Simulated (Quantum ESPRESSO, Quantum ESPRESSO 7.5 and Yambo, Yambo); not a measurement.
# Quasiparticle gap of CsI (Pm-3m) in Yambo

Wanted: ground state, empty states, screening and self-energy for CsI (Pm-3m).

Main program and level: Quantum ESPRESSO 7.5 and Yambo 5.3.0; PBE and many-body steps on it, plane waves.

## (1) Set-up

It takes space group Pm-3m (No. 221, cubic). The conventional cell has a = 4.567 Å, b = 4.567 Å, c = 4.567 Å, α = 90.00°, β = 90.00°, γ = 90.00°. Nearest to Cs lie 8 I at 3.95 Å. Nearest to I lie 8 Cs at 3.95 Å. Farther neighbours and most contacts between anions are not listed.

The cell and positions come from the Crystallography Open Database and are kept as given unless a step says otherwise. Spin-orbit coupling is left out unless a step names it.

## (2) Ground state

This step: Quantum ESPRESSO 7.5; DFT, PBE, plane waves, norm-conserving pseudopotentials.

The ground-state density comes first.

The input, pw.in:

```
&control
  calculation = 'scf'
  prefix = 'x'
  outdir = 'o'
  pseudo_dir = 'pseudo'
/
&system
  ibrav = 0
  nat = 2
  ntyp = 2
  ecutwfc = 76.0
  nbnd = 22
  force_symmorphic = .true.
/
&electrons
  conv_thr = 1e-10
  electron_maxstep = 80
  mixing_beta = 0.5
/
ATOMIC_SPECIES
  Cs 132.91 Cs.upf
  I 126.9 I.upf
CELL_PARAMETERS angstrom
  4.5667000000 0.0000000000 0.0000000000
  0.0000000000 4.5667000000 0.0000000000
  0.0000000000 0.0000000000 4.5667000000
ATOMIC_POSITIONS crystal
  Cs 0.0000000000 0.0000000000 0.0000000000
  I 0.5000000000 0.5000000000 0.5000000000
K_POINTS automatic
  4 4 4 0 0 0
```

Command:

```console
$ OMP_NUM_THREADS=1 mpirun -n 4 pw.x -nk 4 -in pw.in > pw.out
```

The program printed:

```text
Program PWSCF v.7.5 starts

     This program is part of the open-source Quantum ESPRESSO suite
     for quantum simulation of materials; please cite
         "P. Giannozzi et al., J. Phys.:Condens. Matter 21 395502 (2009);
         "P. Giannozzi et al., J. Phys.:Condens. Matter 29 465901 (2017);
         "P. Giannozzi et al., J. Chem. Phys. 152 154105 (2020);
     in publications or presentations arising from this work. More details at
     Message from routine setup:
     using ibrav=0 with symmetry is DISCOURAGED, use correct ibrav instead

     G-vector sticks info

     bravais-lattice index     =            0
     lattice parameter (alat)  =       8.6298  a.u.
     unit-cell volume          =     642.6937 (a.u.)^3
     number of atoms/cell      =            2
     number of atomic types    =            2
     number of electrons       =        34.00
     number of Kohn-Sham states=           22
     kinetic-energy cutoff     =      76.0000  Ry
     charge density cutoff     =     304.0000  Ry
     scf convergence threshold =      1.0E-10
     mixing beta               =       0.5000
     number of iterations used =            8  plain     mixing
     Exchange-correlation= PBE
                           (   1   4   3   4   0   0   0)

     celldm(1)=   8.629812  celldm(2)=   0.000000  celldm(3)=   0.000000
     celldm(4)=   0.000000  celldm(5)=   0.000000  celldm(6)=   0.000000

     crystal axes: (cart. coord. in units of alat)
               a(1) = (   1.000000   0.000000   0.000000 )
               a(2) = (   0.000000   1.000000   0.000000 )
               a(3) = (   0.000000   0.000000   1.000000 )

     reciprocal axes: (cart. coord. in units 2 pi/alat)
               b(1) = (  1.000000  0.000000  0.000000 )
               b(2) = (  0.000000  1.000000  0.000000 )
               b(3) = (  0.000000  0.000000  1.000000 )
     Pseudo is Norm-conserving + core correction, Zval =  9.0
     Generated using ONCVPSP code by D. R. Hamann
     Using radial grid of 2414 points,  8 beta functions with:
     Pseudo is Norm-conserving + core correction, Zval = 25.0
     Generated using ONCVPSP code by D. R. Hamann
     Using radial grid of 1188 points,  8 beta functions with:
     Cs                9.00   132.91000     Cs( 1.00)
     I                25.00   126.90000     I ( 1.00)

     48 Sym. Ops., with inversion, found

   Cartesian axes

     site n.     atom                  positions (alat units)
         1        Cs     tau(   1) = (   0.0000000   0.0000000   0.0000000  )
         2        I      tau(   2) = (   0.5000000   0.5000000   0.5000000  )

     number of k points=    10
                       cart. coord. in units 2pi/alat
        k(    1) = (   0.0000000   0.0000000   0.0000000), wk =   0.0312500
        k(    2) = (   0.0000000   0.0000000   0.2500000), wk =   0.1875000
        k(    3) = (   0.0000000   0.0000000  -0.5000000), wk =   0.0937500
        k(    4) = (   0.0000000   0.2500000   0.2500000), wk =   0.3750000
        k(    5) = (   0.0000000   0.2500000  -0.5000000), wk =   0.3750000
        k(    6) = (   0.0000000  -0.5000000  -0.5000000), wk =   0.0937500
        k(    7) = (   0.2500000   0.2500000   0.2500000), wk =   0.2500000
        k(    8) = (   0.2500000   0.2500000  -0.5000000), wk =   0.3750000
        k(    9) = (   0.2500000  -0.5000000  -0.5000000), wk =   0.1875000
        k(   10) = (  -0.5000000  -0.5000000  -0.5000000), wk =   0.0312500

     Dense  grid:    57555 G-vectors     FFT dimensions: (  48,  48,  48)

     Initial potential from superposition of free atoms

     starting charge      33.9618, renormalised to      34.0000
     Starting wfcs are   18 randomized atomic wfcs +    4 random wfcs

     per-process dynamical memory:    42.0 Mb

     Self-consistent Calculation

     iteration #  1     ecut=    76.00 Ry     beta= 0.50

     Threshold (ethr) on eigenvalues was too large:
     Diagonalizing with lowered threshold

     total energy              =    -672.30520551 Ry
     estimated scf accuracy    <       0.02693173 Ry

     iteration #  2     ecut=    76.00 Ry     beta= 0.50

     total energy              =    -672.30858329 Ry
     estimated scf accuracy    <       0.00233740 Ry

     iteration #  3     ecut=    76.00 Ry     beta= 0.50

     total energy              =    -672.30906874 Ry
     estimated scf accuracy    <       0.00026370 Ry

     iteration #  4     ecut=    76.00 Ry     beta= 0.50

     total energy              =    -672.30913023 Ry
     estimated scf accuracy    <       0.00002995 Ry

     iteration #  5     ecut=    76.00 Ry     beta= 0.50

     total energy              =    -672.30913726 Ry
     estimated scf accuracy    <       0.00000044 Ry

     iteration #  6     ecut=    76.00 Ry     beta= 0.50

     total energy              =    -672.30913785 Ry
     estimated scf accuracy    <       0.00000007 Ry

     iteration #  7     ecut=    76.00 Ry     beta= 0.50

     total energy              =    -672.30913788 Ry
     estimated scf accuracy    <       0.00000003 Ry

     iteration #  8     ecut=    76.00 Ry     beta= 0.50

     End of self-consistent calculation

          k = 0.0000 0.0000 0.0000 (  7123 PWs)   bands (ev):

  -169.0729-115.9300-115.9300-115.9300 -38.3161 -38.3161 -38.3161 -38.3024
   -38.3024 -15.8789  -6.1663  -2.5761  -2.5761  -2.5761   4.4149   4.4149
     4.4149   8.3877   8.7083   8.7083  12.2976  12.2976

          k = 0.0000 0.0000 0.2500 (  7156 PWs)   bands (ev):

  -169.0729-115.9301-115.9300-115.9300 -38.3222 -38.3222 -38.3143 -38.3130
   -38.3060 -15.8666  -6.1714  -2.6524  -2.5446  -2.5446   3.5700   4.3416
     4.3416   9.0700   9.5056   9.9535  12.1772  12.1774

          k = 0.0000 0.0000-0.5000 (  7224 PWs)   bands (ev):

  -169.0730-115.9302-115.9302-115.9302 -38.3354 -38.3354 -38.3276 -38.3273
   -38.3177 -15.8543  -6.1799  -2.7128  -2.5125  -2.5125   2.9526   4.2650
     4.2650   9.7200  11.0037  11.2403  11.2602  12.4220

          k = 0.0000 0.2500 0.2500 (  7179 PWs)   bands (ev):

     [... further k-points ...]

     highest occupied, lowest unoccupied level (ev):     4.5004    8.3877

!    total energy              =    -672.30913788 Ry
     estimated scf accuracy    <          6.7E-11 Ry

     The total energy is the sum of the following terms:
     one-electron contribution =    -575.77653840 Ry
     hartree contribution      =     270.56019545 Ry
     xc contribution           =     -93.15830752 Ry
     ewald contribution        =    -273.93448741 Ry

     convergence has been achieved in   8 iterations

     XML data file, charge density, pseudopotentials, collected wavefunctions

=------------------------------------------------------------------------------=
   JOB DONE.
=------------------------------------------------------------------------------=
```

The job ended after 7.7 s (4 MPI ranks of Arm Neoverse V1, shared host; peak memory 0.33 GiB).

This step gave:

```
total energy               : -9147.2318 eV
gap                        : 3.887 eV
k of the valence top       : 0, -0.5, -0.5
k of the conduction bottom : 0, 0, 0
least direct gap           : 3.973 eV
```

The gap is indirect, with the least direct gap 0.09 eV higher.

## (3) Bands along the symmetry lines

The cheap functional maps the bands first; the places of the edges decide which points the dearer methods must see.

The input, pw.in:

```
&control
  calculation = 'bands'
  prefix = 'x'
  outdir = 'o'
  pseudo_dir = 'pseudo'
/
&system
  ibrav = 0
  nat = 2
  ntyp = 2
  ecutwfc = 76.0
  nbnd = 23
  force_symmorphic = .true.
/
&electrons
  conv_thr = 1e-9
  electron_maxstep = 80
  diago_full_acc = .true.
  diago_thr_init = 5e-6
/
ATOMIC_SPECIES
  Cs 132.91 Cs.upf
  I 126.9 I.upf
CELL_PARAMETERS angstrom
  4.5667000000 0.0000000000 0.0000000000
  0.0000000000 4.5667000000 0.0000000000
  0.0000000000 0.0000000000 4.5667000000
ATOMIC_POSITIONS crystal
  Cs 0.0000000000 0.0000000000 0.0000000000
  I 0.5000000000 0.5000000000 0.5000000000
K_POINTS crystal
  50
  0.00000000 0.00000000 0.00000000 1
  0.00000000 0.06250000 0.00000000 1
  0.00000000 0.12500000 0.00000000 1
  0.00000000 0.18750000 0.00000000 1
  0.00000000 0.25000000 0.00000000 1
  0.00000000 0.31250000 0.00000000 1
  0.00000000 0.37500000 0.00000000 1
  0.00000000 0.43750000 0.00000000 1
  0.00000000 0.50000000 0.00000000 1
  0.06250000 0.50000000 0.00000000 1
  0.12500000 0.50000000 0.00000000 1
  0.18750000 0.50000000 0.00000000 1
  0.25000000 0.50000000 0.00000000 1
  0.31250000 0.50000000 0.00000000 1
  0.37500000 0.50000000 0.00000000 1
  0.43750000 0.50000000 0.00000000 1
  0.50000000 0.50000000 0.00000000 1
  0.43750000 0.43750000 0.00000000 1
  0.37500000 0.37500000 0.00000000 1
  0.31250000 0.31250000 0.00000000 1
  0.25000000 0.25000000 0.00000000 1
  0.18750000 0.18750000 0.00000000 1
  0.12500000 0.12500000 0.00000000 1
  0.06250000 0.06250000 0.00000000 1
  0.00000000 0.00000000 0.00000000 1
  0.06250000 0.06250000 0.06250000 1
  0.12500000 0.12500000 0.12500000 1
  0.18750000 0.18750000 0.18750000 1
  0.25000000 0.25000000 0.25000000 1
  0.31250000 0.31250000 0.31250000 1
  0.37500000 0.37500000 0.37500000 1
  0.43750000 0.43750000 0.43750000 1
  0.50000000 0.50000000 0.50000000 1
  0.43750000 0.50000000 0.43750000 1
  0.37500000 0.50000000 0.37500000 1
  0.31250000 0.50000000 0.31250000 1
  0.25000000 0.50000000 0.25000000 1
  0.18750000 0.50000000 0.18750000 1
  0.12500000 0.50000000 0.12500000 1
  0.06250000 0.50000000 0.06250000 1
  0.00000000 0.50000000 0.00000000 1
  0.50000000 0.50000000 0.50000000 1
  0.50000000 0.50000000 0.43750000 1
  0.50000000 0.50000000 0.37500000 1
  0.50000000 0.50000000 0.31250000 1
  0.50000000 0.50000000 0.25000000 1
  0.50000000 0.50000000 0.18750000 1
  0.50000000 0.50000000 0.12500000 1
  0.50000000 0.50000000 0.06250000 1
  0.50000000 0.50000000 0.00000000 1
```

The program printed:

```text
[banner, memory and clock lines left out]
Program PWSCF v.7.5 starts

     Atomic positions and unit cell read from directory:
     o/x.save/

     Message from routine setup:
     using ibrav=0 with symmetry is DISCOURAGED, use correct ibrav instead

     G-vector sticks info

     bravais-lattice index     =            0
     lattice parameter (alat)  =       8.6298  a.u.
     unit-cell volume          =     642.6937 (a.u.)^3
     number of atoms/cell      =            2
     number of atomic types    =            2
     number of electrons       =        34.00
     number of Kohn-Sham states=           23
     kinetic-energy cutoff     =      76.0000  Ry
     charge density cutoff     =     304.0000  Ry
     Exchange-correlation= PBE
                           (   1   4   3   4   0   0   0)

     celldm(1)=   8.629812  celldm(2)=   0.000000  celldm(3)=   0.000000
     celldm(4)=   0.000000  celldm(5)=   0.000000  celldm(6)=   0.000000

     crystal axes: (cart. coord. in units of alat)
               a(1) = (   1.000000   0.000000   0.000000 )
               a(2) = (   0.000000   1.000000   0.000000 )
               a(3) = (   0.000000   0.000000   1.000000 )

     reciprocal axes: (cart. coord. in units 2 pi/alat)
               b(1) = (  1.000000  0.000000  0.000000 )
               b(2) = (  0.000000  1.000000  0.000000 )
               b(3) = (  0.000000  0.000000  1.000000 )
     Pseudo is Norm-conserving + core correction, Zval =  9.0
     Generated using ONCVPSP code by D. R. Hamann
     Using radial grid of 2414 points,  8 beta functions with:
     Pseudo is Norm-conserving + core correction, Zval = 25.0
     Generated using ONCVPSP code by D. R. Hamann
     Using radial grid of 1188 points,  8 beta functions with:
     Cs                9.00   132.91000     Cs( 1.00)
     I                25.00   126.90000     I ( 1.00)

     48 Sym. Ops., with inversion, found

   Cartesian axes

     site n.     atom                  positions (alat units)
         1        Cs     tau(   1) = (   0.0000000   0.0000000   0.0000000  )
         2        I      tau(   2) = (   0.5000000   0.5000000   0.5000000  )

     number of k points=    50
                       cart. coord. in units 2pi/alat
        k(    1) = (   0.0000000   0.0000000   0.0000000), wk =   0.0400000
        k(    2) = (   0.0000000   0.0625000   0.0000000), wk =   0.0400000
        k(    3) = (   0.0000000   0.1250000   0.0000000), wk =   0.0400000
[...]
[... 38 further rows ...]
        k(   49) = (   0.5000000   0.5000000   0.0625000), wk =   0.0400000
        k(   50) = (   0.5000000   0.5000000   0.0000000), wk =   0.0400000

     Dense  grid:    57555 G-vectors     FFT dimensions: (  48,  48,  48)

     The potential is recalculated from file :
     o/x.save/charge-density

     Starting wfcs are   18 randomized atomic wfcs +    5 random wfcs

     Band Structure Calculation

     End of band structure calculation

          k = 0.0000 0.0000 0.0000 (  7123 PWs)   bands (ev):

  -169.0728-115.9300-115.9300-115.9300 -38.3161 -38.3161 -38.3161 -38.3024
   -38.3024 -15.8789  -6.1663  -2.5761  -2.5761  -2.5761   4.4149   4.4149
     4.4149   8.3877   8.7083   8.7084  12.2976  12.2976  12.2976

          k = 0.0000 0.0625 0.0000 (  7132 PWs)   bands (ev):

  -169.0728-115.9300-115.9300-115.9300 -38.3187 -38.3187 -38.3171 -38.3030
   -38.3029 -15.8780  -6.1666  -2.5825  -2.5737  -2.5737   4.3355   4.4094
     4.4094   8.4840   8.7317   8.7951  12.2786  12.2786  12.3152

          k = 0.0000 0.1250 0.0000 (  7140 PWs)   bands (ev):

  -169.0728-115.9300-115.9300-115.9300 -38.3175 -38.3175 -38.3158 -38.3107
   -38.3033 -15.8753  -6.1675  -2.6001  -2.5669  -2.5669   4.1274   4.3938
     4.3938   8.7352   8.8013   9.0558  12.2341  12.2341  12.3669

[...]
k = 0.5000 0.5000 0.0625 (  7204 PWs)   bands (ev):

  -169.0729-115.9301-115.9301-115.9301 -38.3345 -38.3286 -38.3286 -38.3177
   -38.3146 -15.8312  -5.9946  -2.9351  -2.9351  -2.4876   3.6306   3.6306
     4.4331   8.8443   9.5608  10.6506  10.6506  14.0833  14.0839

          k = 0.5000 0.5000 0.0000 (  7184 PWs)   bands (ev):

  -169.0729-115.9301-115.9301-115.9300 -38.3299 -38.3253 -38.3253 -38.3137
   -38.3085 -15.8320  -5.9983  -2.9392  -2.9392  -2.4732   3.6481   3.6481
     4.5003   8.7699   9.4446  10.6309  10.6309  14.0853  14.1163

     XML data file, pseudopotentials, collected wavefunctions
```

Wall time 10 s (4 MPI ranks); peak memory 0.3 GiB; 41 s of CPU time.

Numbers from this step:

- gap: 3.887 eV
- k of the valence top: 0.5, 0.5, 0
- k of the conduction bottom: 0, 0, 0
- least direct gap: 3.973 eV

The gap is 3.887 eV, as in the run before at this level.

Electronic bands along the path, in eV, zero at the top of the highest filled band:

```csv
point,band 14,band 15,band 16,band 17,band 18,band 19,band 20,band 21
Γ,-7.08,-0.09,-0.09,-0.09,3.89,4.21,4.21,7.80
halfway,-7.04,-0.93,-0.16,-0.16,4.57,5.01,5.45,7.68
X,-7.01,-1.55,-0.24,-0.24,5.22,6.50,6.74,6.76
halfway,-6.99,-1.21,-0.58,-0.12,4.97,5.54,6.79,6.85
M,-6.97,-0.85,-0.85,0.00,4.27,4.94,6.13,6.13
halfway,-7.02,-0.94,-0.55,-0.14,5.03,5.25,6.09,6.77
Γ,-7.08,-0.09,-0.09,-0.09,3.89,4.21,4.21,7.80
halfway,-7.14,-0.72,-0.69,-0.69,5.99,5.99,6.21,6.30
R,-7.33,-1.29,-1.29,-1.29,7.20,7.20,7.20,7.87
halfway,-7.17,-1.13,-0.83,-0.48,5.52,5.85,5.98,7.36
X,-7.01,-1.55,-0.24,-0.24,5.22,6.50,6.74,6.76
jump to R,-7.33,-1.29,-1.29,-1.29,7.20,7.20,7.20,7.87
halfway,-7.16,-1.08,-1.08,-0.74,5.38,6.39,6.45,6.45
M,-6.97,-0.85,-0.85,0.00,4.27,4.94,6.13,6.13
```

(Continued in part 2 of 3.)

[Paths, hosts, dates, memory and timing lines, banners, echoed tables and standing remarks are left out of the program output.]

[Logs are printed without paths, hosts, clocks, repeated set-up lines and the standing remarks that a program may print on its own settings, such as how far it seeks lower states.]

[Runs of the session that timed out or met a known fault of the program may be left out.]

[Hosts, paths, dates, database ids (printed as entryN), source tags and the programs' standing remarks are cut or masked in the printed files.]
